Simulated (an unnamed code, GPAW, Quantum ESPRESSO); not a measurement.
# Bands by layer and vacuum level of monolayer SnSeS, part 2 of 9

Aim: the bands that angle-resolved photoemission would see on monolayer SnSeS, and the vacuum level. Spin–orbit coupling is left out of the bands unless a step names it.

unnamed code, Quantum ESPRESSO 7.5 and GPAW 26.7.0; DFT, LDA, plane-wave PAW, default files, scalar-relativistic (the session's first sound run).

So far, gap on the k-mesh (eV): step 2 (the crystal that the slab is cut from) 0.839.

**3. Relaxing the atoms**

System of this step: SnSeS. The cell holds 3 atoms: 1 S, 1 Sn and 1 Se. Its edges and angles: a = 3.760 Å, b = 3.760 Å, c = 18.035 Å, α = 90.0°, β = 90.0°, γ = 120.0°. It derives from SnSeS. How the cell was made: sheets cut from a layered crystal; 1 sheet. Regions: L1, 1 atom (1 S); L2, 1 atom (1 Sn); L3, 1 atom (1 Se). Vacuum lies along c.

The cut or typed positions aren't at rest, and spectra shift with geometry, so the relaxation comes first. A dipole correction cancels the field between unlike faces. A dispersion term is on. Its parameters are those fitted for PBE, a rough choice beside LDA, which binds strongly by itself.

File input.yaml:

```yaml
crystal:
  lattice:
    - [3.76020271, 0.0, 0.0]
    - [-1.880101355, 3.25643107, 0.0]
    - [0.0, 0.0, 18.0352207951]
  atoms:
    - { symbol: S, position: [0.666666667, 0.333333333, 0.584147037] }
    - { symbol: Sn, position: [0.333333333, 0.666666667, 0.504046881] }
    - { symbol: Se, position: [0.0, 0.0, 0.415852963] }
kpoints:
  mp_grid: { grid: [6, 6, 1] }
scf:
  occupations: { method: fermi_dirac, width: 0.02 }
  n_extra_bands: 8
hamiltonian:
  xc: lda
  pseudopotentials: { kind: paw }
  dispersion: d3bj
output:
  forces: true
  write_potential: true
  volumetric_format: []
efield:
  axis: 3
  dipole_correction: true
relax:
  f_tol: 0.03
  max_steps: 45
  cell: { fix: [c, alpha, beta] }
```

Launch:

```console
$ dft run input.yaml --threads 4 --pin off --max-ram 12288MiB --backend cpu --events-out ev --progress --plain --runs-dir out
```

Numbers of over 12 decimals in the logs are rounded to 6 here.

The program printed:

```text
Warning: the engine holds no damping parameters fitted to this dispersion correction and functional, so the run takes those fitted to pbe (hamiltonian.dispersion, under Limitations)
[...]
Crystal: 3 atoms, lattice volume = 220.838 Å³
Basis set: ecut = 420 eV, 4369 PW (Γ)
Bands: 26, of which v1, the nominal top of the filled ones, is band 18 counted from 1 (17 counted from 0)
Symmetry: 6 space group operations
[...]
k-points: 7 of 36 (time reversal used)
[...]
SCF iter   1: F=—  HF=-12133.940182 eV  |F-HF|=—  |Δ(HF+E_count)|=         —  Δρ=4.51e-3  dr2=9.68e-2  ethr=1.77e-3  p=-0.037 e·Å  D=-3.05e-2 V/Å  ΔV_dip=0.55 eV  dr2_dipole=1.79e-2  V_vac-E_F(+/−)=6.19/5.64 eV  ⟨swp⟩=8.3  Hψ=1060  notcnv=0  defer=1
efield: sawtooth ramp at fractional position 0.9500 (placed from the atoms, in the widest stretch of the axis that holds none; the zero of the levels goes with the place), width 0.1000; the density the first Hamiltonian is built on has a dipole p = -0.037 e·Å; the dipole correction subtracts the counter field D = -3.05e-2 V/Å, which shifts the + side's vacuum level by +0.55 eV against the − side's; the planar-averaged density in the ramp window peaks in size at 3.4e-5 e/Å³
[...]
SCF iter   2: F=—  HF=-12133.968807 eV  |F-HF|=—  |Δ(HF+E_count)|=   2.86e-2  Δρ=4.42e-3  dr2=3.30e-1  ethr=2.69e-4  p=0.032 e·Å  D=2.63e-2 V/Å  ΔV_dip=-0.47 eV  dr2_dipole=1.03e-1  V_vac-E_F(+/−)=5.60/6.08 eV  ⟨swp⟩=3.4  Hψ=335  notcnv=0  defer=22  recentre
[...]
SCF iter   8: F=-12133.923441 eV  HF=-12133.923441 eV  |F-HF|=5.26e-10  |Δ(HF+E_count)|=   1.53e-7  Δρ=3.65e-6  dr2=2.89e-8  ethr=2.78e-10  p=-0.022 e·Å  D=-1.77e-2 V/Å  ΔV_dip=0.32 eV  dr2_dipole=1.18e-9  V_vac-E_F(+/−)=6.17/5.85 eV  ⟨swp⟩=8.7  Hψ=1192  notcnv=0
SCF 1 converged in 8 iterations: F = -12133.923441 eV  dr2 = 2.89e-8
[...]
relax step   1: F+E_penalty+E_count = -12133.92344112 eV  Δ(F+E_penalty+E_count) = +0.000e0 eV  max|allowed force component| = 2.777e-1 eV/Å  Δτ_max = 0.0000 Å  P = -1.210 GPa  Ω = 220.838 Å³  fix = [c, alpha, beta]  reactions: c -0.590 GPa  (8 SCF iters, dr2 threshold 1.00e-7 eV, accepted)
Crystal: 3 atoms, lattice volume = 207.229 Å³
Basis set: ecut = 420 eV, 3961 PW (Γ)
[...]
iter 1 solved again at ethr=3.29e-5 eV; its pass at ethr=3.10e-3 eV (dr2=1.18e-2 eV) is discarded
SCF iter   1: F=—  HF=-12133.977515 eV  |F-HF|=—  |Δ(HF+E_count)|=         —  Δρ=2.05e-3  dr2=1.23e-2  ethr=3.29e-5  p=-0.020 e·Å  D=-1.77e-2 V/Å  ΔV_dip=0.32 eV  dr2_dipole=1.67e-4  V_vac-E_F(+/−)=6.11/5.80 eV  ⟨swp⟩=3.4  Hψ=1107  notcnv=0
efield: sawtooth ramp at fractional position 0.9500 (handed on by an earlier solve), width 0.1000; the density the first Hamiltonian is built on has a dipole p = -0.020 e·Å; the dipole correction subtracts the counter field D = -1.77e-2 V/Å, which shifts the + side's vacuum level by +0.32 eV against the − side's; the planar-averaged density in the ramp window peaks in size at 7.9e-6 e/Å³
[...]
SCF iter   2: F=—  HF=-12133.973903 eV  |F-HF|=—  |Δ(HF+E_count)|=   3.61e-3  Δρ=8.95e-4  dr2=3.74e-3  ethr=3.29e-5  p=-0.027 e·Å  D=-2.33e-2 V/Å  ΔV_dip=0.42 eV  dr2_dipole=8.13e-4  V_vac-E_F(+/−)=6.05/5.63 eV  ⟨swp⟩=2.9  Hψ=292  notcnv=0
[...]
SCF iter   7: F=-12133.973297 eV  HF=-12133.973297 eV  |F-HF|=1.44e-7  |Δ(HF+E_count)|=   2.41e-9  Δρ=6.48e-6  dr2=1.25e-7  ethr=8.33e-10  p=-0.022 e·Å  D=-1.94e-2 V/Å  ΔV_dip=0.35 eV  dr2_dipole=8.05e-9  V_vac-E_F(+/−)=5.97/5.62 eV  ⟨swp⟩=11.0  Hψ=1261  notcnv=0
SCF 2 converged in 7 iterations: F = -12133.973297 eV  dr2 = 1.25e-7
relax step   2: F+E_penalty+E_count = -12133.97329656 eV  Δ(F+E_penalty+E_count) = -4.986e-2 eV  max|allowed force component| = 3.421e-1 eV/Å  Δτ_max = 0.0073 Å  P = +0.497 GPa  Ω = 207.229 Å³  energy of the carried Pulay correction = +1.291e-3 eV  fix = [c, alpha, beta]  reactions: c +0.530 GPa  (7 SCF iters, dr2 threshold 3.00e-7 eV, accepted)
Crystal: 3 atoms, lattice volume = 208.050 Å³
Basis set: ecut = 420 eV, 4009 PW (Γ)
[...]
SCF iter   6: F=-12133.977316 eV  HF=-12133.977316 eV  |F-HF|=3.35e-8  |Δ(HF+E_count)|=   7.66e-8  Δρ=1.34e-5  dr2=2.53e-7  ethr=8.33e-10  p=-0.018 e·Å  D=-1.56e-2 V/Å  ΔV_dip=0.28 eV  dr2_dipole=3.26e-9  V_vac-E_F(+/−)=5.88/5.60 eV  ⟨swp⟩=10.9  Hψ=1216  notcnv=0
SCF 3 converged in 6 iterations: F = -12133.977316 eV  dr2 = 2.53e-7
relax step   3: F+E_penalty+E_count = -12133.97731553 eV  Δ(F+E_penalty+E_count) = -4.019e-3 eV  max|allowed force component| = 2.138e-1 eV/Å  Δτ_max = 0.0364 Å  P = -0.136 GPa  Ω = 208.050 Å³  energy of the carried Pulay correction = +1.210e-3 eV  fix = [c, alpha, beta]  reactions: c -0.392 GPa  (6 SCF iters, dr2 threshold 3.00e-7 eV, accepted)
[...]
relax step   4: F+E_penalty+E_count = -12133.97999818 eV  Δ(F+E_penalty+E_count) = -2.683e-3 eV  max|allowed force component| = 4.065e-2 eV/Å  Δτ_max = 0.0217 Å  P = -0.035 GPa  Ω = 209.768 Å³  energy of the carried Pulay correction = +1.044e-3 eV  fix = [c, alpha, beta]  reactions: c +0.020 GPa  (6 SCF iters, dr2 threshold 3.00e-7 eV, accepted)
[...]
relax step   5: F+E_penalty+E_count = -12133.98024897 eV  Δ(F+E_penalty+E_count) = -2.508e-4 eV  max|allowed force component| = 4.103e-3 eV/Å  Δτ_max = 0.0034 Å  P = -0.005 GPa  Ω = 209.215 Å³  energy of the carried Pulay correction = +1.097e-3 eV  fix = [c, alpha, beta]  reactions: c -0.005 GPa  (5 SCF iters, dr2 threshold 1.03e-7 eV, accepted)
[...]
SCF iter   1: F=—  HF=-12133.979233 eV  |F-HF|=—  |Δ(HF+E_count)|=         —  Δρ=3.29e-5  dr2=3.02e-7  ethr=1.28e-6  p=-0.019 e·Å  D=-1.67e-2 V/Å  ΔV_dip=0.30 eV  dr2_dipole=4.42e-10  V_vac-E_F(+/−)=5.95/5.65 eV  ⟨swp⟩=3.3  Hψ=1546  notcnv=0
[...]
eigensolver tolerance schedule: the retry pair's looser diagonalisation over-reported the residual by 1527.29 of it (diagonalisation noise at 1.72 of the residual, at the tolerance the schedule requests for it); recorded, not acted on — ethr = c·dr2/N_el stays at c = 1.0e-1
[...]
SCF iter   2: F=—  HF=-12133.979215 eV  |F-HF|=—  |Δ(HF+E_count)|=   1.76e-5  Δρ=1.70e-5  dr2=1.06e-7  ethr=8.39e-10  p=-0.019 e·Å  D=-1.66e-2 V/Å  ΔV_dip=0.30 eV  dr2_dipole=3.50e-9  V_vac-E_F(+/−)=5.95/5.65 eV  ⟨swp⟩=3.0  Hψ=370  notcnv=0
[...]
SCF iter   7: F=-12133.979215 eV  HF=-12133.979215 eV  |F-HF|=5.46e-12  |Δ(HF+E_count)|=  1.46e-11  Δρ=5.48e-8  dr2=4.40e-12  ethr=1.00e-12  p=-0.019 e·Å  D=-1.66e-2 V/Å  ΔV_dip=0.30 eV  dr2_dipole=8.25e-15  V_vac-E_F(+/−)=5.95/5.65 eV  ⟨swp⟩=7.7  Hψ=869  notcnv=0
SCF 6 converged in 7 iterations: F = -12133.979215 eV  dr2 = 4.40e-12
relax step   6: F+E_penalty+E_count = -12133.97921546 eV  Δ(F+E_penalty+E_count) = +1.034e-3 eV  max|allowed force component| = 4.074e-3 eV/Å  Δτ_max = 0.0000 Å  P = -0.004 GPa  Ω = 209.215 Å³  fix = [c, alpha, beta]  reactions: c -0.003 GPa  stress off target by 4.75e-3 GPa on what of the cell is left free  SCF on the basis re-selected at this cell (its energy is not comparable with the rows above)  (7 SCF iters)
basis re-selected at this cell: Δ(F+E_penalty+E_count) = +1.034e-3 eV, ΔP = +0.000 GPa vs the last step (what re-selecting the basis moved, of the pressure what is left beyond the Pulay correction that the steps carried, after the strain that the cell walked since its last selection, with what the two solves' SCF thresholds leave and, on support functions, any second-order correction that the steps lacked; it is no measure of the basis error at this ecutwfc). The dense FFT grid was sized anew with the basis: this SCF ran on 25×25×125 points, the steps before it on 27×27×125, so part of this shift can come from that change (see relax.cell in the input reference). [rest of the remark cut]
WARN: The output density's exchange-correlation potential varies sharply where the density is thin. Do not read a vacuum level from v_tot or v_xc, or from such a field of the output density. On a cell that repeats whose density bears no net charge and no dipole along the vacuum's axis use v_es (v_loc + v_h of the components); under efield.dipole_correction with no amplitude use v_es + v_field, which holds any externa [...]
SCF converged after 7 iterations
Free energy (F): -12133.979215 eV
[...]
Internal energy: -12133.979215 eV  (E = F + TS)
E sigma→0 (E₀):  -12133.979215 eV
Fermi energy:    -1.123368 eV
Dipole field:    D = -0.016645 V/Å  (p = -0.019245 e·Å, saw-weighted, corrected)
Work function:   Φ+ = 5.9465 eV   Φ− = 5.6463 eV
Levels:          The Fermi level and band energies are counted from a zero that moves with the ramp; work functions are not
[...]
--- Forces (eV/Å), atoms counted from 1 ---
  atom   1  S      0.00000000     0.00000000     0.00416963
  atom   2  Sn     0.00000000     0.00000000    -0.00389533
  atom   3  Se     0.00000000     0.00000000     0.00026121
  max |Σ_I F_I| component: 5.36e-4 eV/Å
--- Stress (GPa, compression-positive) ---
       -0.004748      -0.000000       0.000000
        0.000000      -0.004748       0.000000
        0.000000       0.000000      -0.003310
  P = ⅓ Tr σ = -0.0043 GPa (-0.043 kbar)
--- Band table (eV; the first three rows and the last of 7) ---
  k-point 0: bands = [... 14 lower, -2.5187, -2.5187, -1.5224, -1.5224, 0.2868, 1.7263, 3.2856, 3.2856, ... 4 higher]
  k-point 1: bands = [... 14 lower, -3.0776, -3.0021, -2.8039, -1.6224, 0.9194, 2.4720, 3.5943, 3.8993, ... 4 higher]
  k-point 2: bands = [... 14 lower, -4.1720, -3.8763, -2.5558, -1.9027, -0.1419, 2.7030, 3.8660, 4.4602, ... 4 higher]
  k-point 6: bands = [... 14 lower, -5.5590, -5.3068, -2.7642, -2.5939, 0.4227, 3.7545, 3.8515, 5.2984, ... 4 higher]
--- Relaxed structure (5 steps of the walk, 5 accepted, 1 SCFs on fresh bases) ---
  F+E_penalty+E_count = -12133.97921546 eV   max|allowed force component| = 4.074e-3 eV/Å   (the final SCF, on the basis selected at the relaxed cell)
  cell:  # Å, volume = 209.2149 Å³
    - [3.659909, 0, 0]
    - [-1.829954, 3.169574, 0]
    - [0, 0, 18.0352207951]
  atoms:
    - { symbol: S, position: [0.666667, 0.333333, 0.584594] }
    - { symbol: Sn, position: [0.333333, 0.666667, 0.504131] }
    - { symbol: Se, position: [0, 0, 0.415322] }
```

Elapsed: 6.8 s, on 4 threads of AMD EPYC 7R43, shared host; peak memory 0.6 GiB; 24 s of CPU time.

The steps of the relaxation:

```csv
step,energy less that of the first step (eV),largest force component (eV/Å),pressure (GPa),volume (Å³)
1,0.0000,0.2777,-1.21,220.84
2,-0.0499,0.3421,0.50,207.23
3,-0.0539,0.2138,-0.14,208.05
4,-0.0566,0.0407,-0.03,209.77
5,-0.0568,0.0041,0.00,209.21
6*,-0.0558,0.0041,0.00,209.21
```

Relaxation steps marked * repeat the geometry before them on a plane-wave basis chosen anew for their cell, so energy and pressure can jump there.

Forces are held to the 6 operations that the run works with; a distortion that breaks them can't arise in this run.

```csv
cell as run,before,after,change
a (Å),3.760,3.660,-2.7 %
b (Å),3.760,3.660,-2.7 %
```

The relaxed structure:

```xyz
3
Lattice="3.6599 0.0000 0.0000 -1.8300 3.1696 0.0000 0.0000 0.0000 18.0352" Properties=species:S:1:pos:R:3
S     1.8300    1.0565   10.5433
Sn    0.0000    2.1130    9.0921
Se    0.0000    0.0000    7.4904
```

This step gave:

```yaml
free_energy: -12133.9792 eV
fermi_energy: -1.123 eV
pressure: -0.004268 GPa
gap_on_the_k_mesh: 0.8057 eV
ionisation_potential_upper_face: 6.346 eV
upper_vacuum_level_less_the_lowest_empty_level_kohn_sham_affinity: 5.540 eV
ionisation_potential_lower_face: 6.045 eV
```

The relaxation ends with a largest force component of 0.0041 eV/Å.

**4. Layer-resolved bands, DOS and potential**

The main run: bands along the zone's path, the projected DOS and the planar potential.

File input.yaml:

```yaml
crystal:
  lattice:
    - [3.6599087356, 0.0, 0.0]
    - [-1.8299543678, 3.1695739406, 0.0]
    - [0.0, 0.0, 18.0352207951]
  atoms:
    - { symbol: S, position: [0.6666666667, 0.3333333333, 0.5845942435] }
    - { symbol: Sn, position: [0.3333333333, 0.6666666667, 0.5041309847] }
    - { symbol: Se, position: [0.0, 0.0, 0.4153216528] }
kpoints:
  mp_grid: { grid: [12, 12, 1] }
scf:
  occupations: { method: fermi_dirac, width: 0.02 }
  n_extra_bands: 8
hamiltonian:
  xc: lda
  pseudopotentials: { kind: paw }
output:
  forces: true
  write_potential: true
  volumetric_format: []
  efg: { contact_densities: true }
  dos:
    projected: true
    de: 0.05
    e_range: [-30, 12]
    method: { smearing: { sigma: 0.12, scheme: gaussian } }
  eigenstates:
    kpoints:
      - [0.33333333, 0.33333333, 0.0]
      - [0.31666667, 0.31666667, 0.0]
      - [0.3, 0.3, 0.0]
      - [0.28333333, 0.28333333, 0.0]
      - [0.26666667, 0.26666667, 0.0]
      - [0.25, 0.25, 0.0]
      # [... 40 more points ...]
      - [0.36666667, 0.26666667, 0.0]
      - [0.35, 0.3, 0.0]
    e_range: [-8.0, 6.0]
    unfold:
      supercell_matrix: [[1, 0, 0], [0, 1, 0], [0, 0, 1]]
      layers:
        axis: 3
        edges: [0.193534, 0.437524, 0.46669, 0.533226, 0.562446, 0.806382]
efield:
  axis: 3
  dipole_correction: true
```

The program printed:

```text
[...]
Crystal: 3 atoms, lattice volume = 209.215 Å³
Basis set: ecut = 420 eV, 4069 PW (Γ)
Bands: 26, of which v1, the nominal top of the filled ones, is band 18 counted from 1 (17 counted from 0)
Symmetry: 6 space group operations
[...]
k-points: 19 of 144 (time reversal used)
[...]
SCF iter   1: F=—  HF=-12133.242784 eV  |F-HF|=—  |Δ(HF+E_count)|=         —  Δρ=4.64e-3  dr2=9.45e-2  ethr=1.77e-3  p=-0.037 e·Å  D=-3.16e-2 V/Å  ΔV_dip=0.57 eV  dr2_dipole=1.82e-2  V_vac-E_F(+/−)=6.01/5.44 eV  ⟨swp⟩=8.8  Hψ=3005  notcnv=0  defer=1
[...]
SCF iter   9: F=-12133.225540 eV  HF=-12133.225540 eV  |F-HF|=6.86e-10  |Δ(HF+E_count)|=  5.18e-10  Δρ=1.35e-6  dr2=2.45e-9  ethr=2.78e-10  p=-0.019 e·Å  D=-1.66e-2 V/Å  ΔV_dip=0.30 eV  dr2_dipole=6.66e-11  V_vac-E_F(+/−)=5.95/5.65 eV  ⟨swp⟩=18.3  Hψ=3886  notcnv=0
SCF 1 converged in 9 iterations: F = -12133.225540 eV  dr2 = 2.45e-9
[...]
NSCF: frozen V_eff on 48 k-points
efield: sawtooth ramp at fractional position 0.9500 (kept from the solve that this one continues, or follows in the run), width 0.1000; the density the first Hamiltonian is built on has a dipole p = -0.019 e·Å; the dipole correction subtracts the counter field D = -1.66e-2 V/Å, which shifts the + side's vacuum level by +0.30 eV against the − side's; the planar-averaged density in the ramp window peaks in size at 8.2e-6 e/Å³
[...]
SCF converged after 9 iterations
Free energy (F): -12133.225540 eV
[...]
Internal energy: -12133.225540 eV  (E = F + TS)
E sigma→0 (E₀):  -12133.225540 eV
Fermi energy:    -1.121803 eV
Dipole field:    D = -0.016626 V/Å  (p = -0.019223 e·Å, saw-weighted, corrected)
Work function:   Φ+ = 5.9458 eV   Φ− = 5.6460 eV
[...]
--- Forces (eV/Å), atoms counted from 1 ---
  atom   1  S      0.00000000     0.00000000     0.08854051
  atom   2  Sn     0.00000000    -0.00000000     0.01030747
  atom   3  Se     0.00000000    -0.00000000    -0.09831066
  max |Σ_I F_I| component: 5.37e-4 eV/Å
[...]
atom   1  S  V_zz =    -5.217609   η = 0.0000   by run symmetry: allowed
            electrostatic potential = -1624.916183 V   contact ρ = 19608.395220 e/Å³
  atom   2  Sn V_zz =    -0.132869   η = 0.0000   by run symmetry: allowed
            electrostatic potential = -8160.079206 V   contact ρ = 1231393.154009 e/Å³
  atom   3  Se V_zz =    -3.753269   η = 0.0000   by run symmetry: allowed
            electrostatic potential = -4700.850956 V   contact ρ = 261634.948495 e/Å³
--- Band table (eV; the first three rows and the last of 19) ---
  k-point 0: bands = [... 14 lower, -2.5227, -2.5227, -1.5313, -1.5313, 0.2834, 1.7231, 3.2829, 3.2829, ... 4 higher]
  k-point 1: bands = [... 14 lower, -2.9628, -2.6923, -2.0438, -1.5490, 0.6575, 2.1947, 3.0908, 3.4680, ... 4 higher]
  k-point 2: bands = [... 14 lower, -3.0820, -3.0081, -2.8094, -1.6306, 0.9153, 2.4691, 3.5907, 3.8962, ... 4 higher]
  k-point 18: bands = [... 14 lower, -5.5643, -5.3116, -2.7697, -2.6000, 0.4180, 3.7508, 3.8480, 5.2956, ... 4 higher]
```

Wall time 8.7 s (4 threads); peak memory 0.69 GiB.

Numbers from this step:

```yaml
free_energy: -12133.2255 eV
fermi_energy: -1.122 eV
gap_on_the_k_mesh: 0.8109 eV
share_of_occupied_states_in_no_projected_shell: 0.0054 of the occupied states in the window
ionisation_potential_upper_face: 6.356 eV
upper_vacuum_level_less_the_lowest_empty_level_kohn_sham_affinity: 5.545 eV
ionisation_potential_lower_face: 6.055 eV
```

A(k,E), total over k along the path and E. Zero: valence-band maximum.

Ten even steps from '_' (0.01 eV⁻¹) to '@' (3.53 eV⁻¹), each cell a mean:
```
##**--....====::::==--::::::--++**--::--======++++==##%%##%%
____::------==**##====######++==________________..--..______
________________..==--______::--====------==--==--__________
____________________..==----::______________________________
________________..______..__________________________________
....::----------------..__..--------______________________..
----::..______________::==--______..--::____________--------
______________________________________..----::..----..______
____________________________________________::--..__________
________________..--==##%%##====----::....__________________
__..::------==========::::::==..__..::--======++==--......__
##**==....--==++**++##@@@@@@%%@@**====------------++****####
____::------==--..++**::::::==--**##::______________________
______..--::____++--__________--::::**##++======::..________
____::--____::**::______________::..__..----====****==--____
--==::--==++++..__________________::::____________..==--==--
%%##++--==--________________________..--..____________--**%%
....::::________________________________::==--::----==--::..
____________________________________________......__________
____________..--====----------==----..______________________
________..----______________________::--..__________________
____..----______________________________::--::______________
```
Columns: k along the path (Å⁻¹) from 0 to 2.71; rows upwards: E (eV) from -7.29 to 5.50.

[end of part 2 of 9]

[Logs are printed without paths, hosts, clocks, repeated set-up lines and the standing remarks that a program may print on its own settings, such as how far it seeks lower states.]

[Hosts, paths, dates, database ids (printed as entryN), source tags and the programs' standing remarks are cut or masked in the printed files.]

[Maps of the electrostatic potential energy from the unnamed code leave out the sawtooth potential of an applied field or a dipole correction, so their vacuum need not be flat; work functions include it.]
